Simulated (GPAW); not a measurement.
# TlBr: plasmons and their dispersion

What would EELS show for TlBr at finite q?

Method: DFT, PBE, plane-wave PAW (GPAW data sets), scalar-relativistic, RPA, finite momentum transfer, in GPAW 26.7.0.

This is a report of a sequence of runs, with most program output left out.

### Step 1. Set-up

It takes space group Pm-3m (No. 221, cubic). The conventional cell has a = 3.980 Å, b = 3.980 Å, c = 3.980 Å, α = 90.00°, β = 90.00°, γ = 90.00°. Nearest to Tl lie 8 Br at 3.45 Å. Nearest to Br lie 8 Tl at 3.45 Å. Farther neighbours and most contacts between anions are not listed.

Coordinates:

```cif
data_structure
_symmetry_space_group_name_H-M 'P 1'
_symmetry_Int_Tables_number 1
_cell_length_a 3.9800
_cell_length_b 3.9800
_cell_length_c 3.9800
_cell_angle_alpha 90.000
_cell_angle_beta 90.000
_cell_angle_gamma 90.000
_cell_volume 63.04
loop_
_atom_site_label
_atom_site_type_symbol
_atom_site_fract_x
_atom_site_fract_y
_atom_site_fract_z
_atom_site_occupancy
Tl1 Tl 0.00000 0.00000 0.00000 1
Br2 Br 0.50000 0.50000 0.50000 1
```

### Step 2. Ground state

The self-consistent density comes first; it also tells whether there is a gap, which decides the occupations and the need for a Drude term.

This step: DFT, PBE, plane-wave PAW (GPAW data sets), scalar-relativistic, ground state (GPAW 26.7.0).

Input file gs.py:

```python
from ase import Atoms
from ase.dft.bandgap import bandgap
from gpaw import GPAW, PW, FermiDirac

atoms = Atoms(['Tl', 'Br'],
              cell=[[3.980000000000, 0.000000000000, 0.000000000000],
                    [0.000000000000, 3.980000000000, 0.000000000000],
                    [0.000000000000, 0.000000000000, 3.980000000000]],
              scaled_positions=[[0.000000000000, 0.000000000000, 0.000000000000],
                                [0.500000000000, 0.500000000000, 0.500000000000]],
              pbc=[True, True, True])
atoms.calc = GPAW(mode=PW(500), xc='PBE', kpts={'size': (6, 6, 6), 'gamma': True},
                  occupations=FermiDirac(0.05), maxiter=150, txt='gs.txt')
print('energy (eV)', atoms.get_potential_energy())
print('Fermi level (eV)', atoms.calc.get_fermi_level())
print('valence electrons', atoms.calc.get_number_of_electrons())
print('gap (eV)', bandgap(atoms.calc, output=None)[0])
print('direct gap (eV)', bandgap(atoms.calc, direct=True, output=None)[0])
atoms.calc.write('gs.gpw')
```

Launch:

```bash
> OMP_NUM_THREADS=1 python gs.py
```

Run time: 6.1 s. Hardware: 1 thread of Arm Neoverse V2, shared host; peak memory 0.14 GiB.

Read-outs, printed or worked out from the files:

* energy: -5.754 eV
* Fermi energy: 4.071 eV
* gap on the k-mesh: 1.810 eV
* direct gap on the mesh: 1.810 eV
* electrons: 20

There is a gap, 1.81 eV on this mesh (points off the mesh can give less).

### Step 3. Bands for the response

The response needs many more empty bands than the density does.

This step: DFT, PBE, plane-wave PAW (GPAW data sets), scalar-relativistic, bands at fixed density (GPAW 26.7.0).

Input file nscf.py:

```python
from ase.dft.bandgap import bandgap
from gpaw import GPAW, FermiDirac

calc = GPAW('gs.gpw').fixed_density(kpts={'size': (9, 9, 9), 'gamma': True}, nbands=48, convergence={'bands': 42},
                                    occupations=FermiDirac(0.001), txt='nscf.txt')
print('gap (eV)', bandgap(calc, output=None)[0])
print('direct gap (eV)', bandgap(calc, direct=True, output=None)[0])
print('top band over the Fermi level (eV)', min(calc.get_eigenvalues(kpt=k)[41] for k in range(len(calc.get_ibz_k_points()))) - calc.get_fermi_level())
calc.write('full.gpw', mode='all')
```

Launch:

```bash
> OMP_NUM_THREADS=1 python nscf.py
```

Run time: 54 s. Hardware: 1 thread; peak memory 0.2 GiB.

This step gave:

```
gap on the k-mesh      : 2.091 eV
direct gap on the mesh : 2.091 eV
```

### Step 4. Loss at finite momentum

At finite momentum transfer the loss function −Im 1/ε shows plasmons and single-particle transitions.

This step: DFT, PBE, plane-wave PAW (GPAW data sets), scalar-relativistic, RPA, finite momentum transfer (GPAW 26.7.0).

Input file eels.py:

```python
import numpy as np
from gpaw.response.df import DielectricFunction

df = DielectricFunction('full.gpw', frequencies={'type': 'nonlinear', 'domega0': 0.03, 'omega2': 8},
                        ecut=60,
                        eta=0.1,
                        nbands=42,
                        txt='df.txt')
for i, q_c in enumerate([[0.1111111111, 0.0000000000, 0.0000000000], [0.2222222222, 0.0000000000, 0.0000000000], [0.4444444444, 0.0000000000, 0.0000000000]]):
    df.get_eels_spectrum(xc='RPA', q_c=np.array(q_c), filename=f'eels_{i}.csv')
```

Launch:

```bash
> OMP_NUM_THREADS=1 python eels.py
```

The job ended after 28 s (1 thread; peak memory 0.34 GiB).

This step gave:

```
centre of weight of the strongest loss peak in the window : 17.41 eV
```

The loss function −Im 1/ε(q,E) has structure finer than the step of the table below, so its rows give means over 1 eV, whole bins alone (the curve runs from 0 to 29.9 eV). Peaks (eV: height): q = 0.18 Å⁻¹ 8.1: 0.764, 11.9: 0.934, 17.4: 1.86; q = 0.35 Å⁻¹ 8.8: 0.846, 17.4: 1.94; q = 0.70 Å⁻¹ 8.9: 0.828, 17.4: 1.61, 22.7: 0.987.

The momentum lies along (1.00, 0.00, 0.00). Loss function −Im 1/ε(q,E) against energy loss; means over each step:

| energy loss (eV) | q = 0.18 Å⁻¹ | q = 0.35 Å⁻¹ | q = 0.70 Å⁻¹ |
| --- | --- | --- | --- |
| 1 | 0.00152 | 0.00129 | 0.00102 |
| 2 | 0.00906 | 0.00393 | 0.00237 |
| 3 | 0.0304 | 0.0228 | 0.00819 |
| 4 | 0.0576 | 0.0522 | 0.0403 |
| 5 | 0.112 | 0.117 | 0.0957 |
| 6 | 0.196 | 0.202 | 0.192 |
| 7 | 0.272 | 0.244 | 0.280 |
| 8 | 0.599 | 0.562 | 0.405 |
| 9 | 0.501 | 0.629 | 0.684 |
| 10 | 0.541 | 0.461 | 0.348 |
| 11 | 0.736 | 0.562 | 0.385 |
| 12 | 0.787 | 0.665 | 0.368 |
| 13 | 0.628 | 0.610 | 0.429 |
| 14 | 0.685 | 0.638 | 0.530 |
| 15 | 0.763 | 0.783 | 0.622 |
| 16 | 0.757 | 0.750 | 0.662 |
| 17 | 1.40 | 1.36 | 1.09 |
| 18 | 1.16 | 1.17 | 1.05 |
| 19 | 0.861 | 0.835 | 0.888 |
| 20 | 0.738 | 0.734 | 0.716 |
| 21 | 0.668 | 0.666 | 0.767 |
| 22 | 0.603 | 0.674 | 0.844 |
| 23 | 0.596 | 0.648 | 0.856 |
| 24 | 0.678 | 0.704 | 0.751 |
| 25 | 0.652 | 0.678 | 0.685 |
| 26 | 0.588 | 0.597 | 0.614 |
| 27 | 0.538 | 0.540 | 0.572 |
| 28 | 0.415 | 0.433 | 0.502 |
| 29 | 0.400 | 0.402 | 0.404 |

### Step 5. Results

```
centre of weight of the strongest loss peak in the window (loss at finite momentum, q = 0.17 per Å) : 17.4 eV
```

In words: At q = 0.18 Å⁻¹ the loss function has distinct maxima near 11.2 eV, 11.9 eV, 15.0 eV and 17.4 eV. Loss at finite momentum: the centre of weight of the main loss peak, taken over the points above half height, moves from 17.4 eV at q = 0.18 Å⁻¹ to 17.7 eV at 0.70 Å⁻¹. Heights and fine structure depend on the k-mesh and the broadening typed. Spin-orbit coupling is left out although heavy atoms are present. The window ends at 30 eV, and stronger loss can lie above it. Excitons are missing, and the PBE gap sets the onset of loss too low as a rule.

[Machine, clock and banner lines and Python warnings are left out of the logs.]

[Logs are printed without paths, hosts, clocks, repeated set-up lines and the standing remarks that a program may print on its own settings, such as how far it seeks lower states.]

[Hosts, paths, dates, database ids (printed as entryN), source tags and the programs' standing remarks are cut or masked in the printed files.]
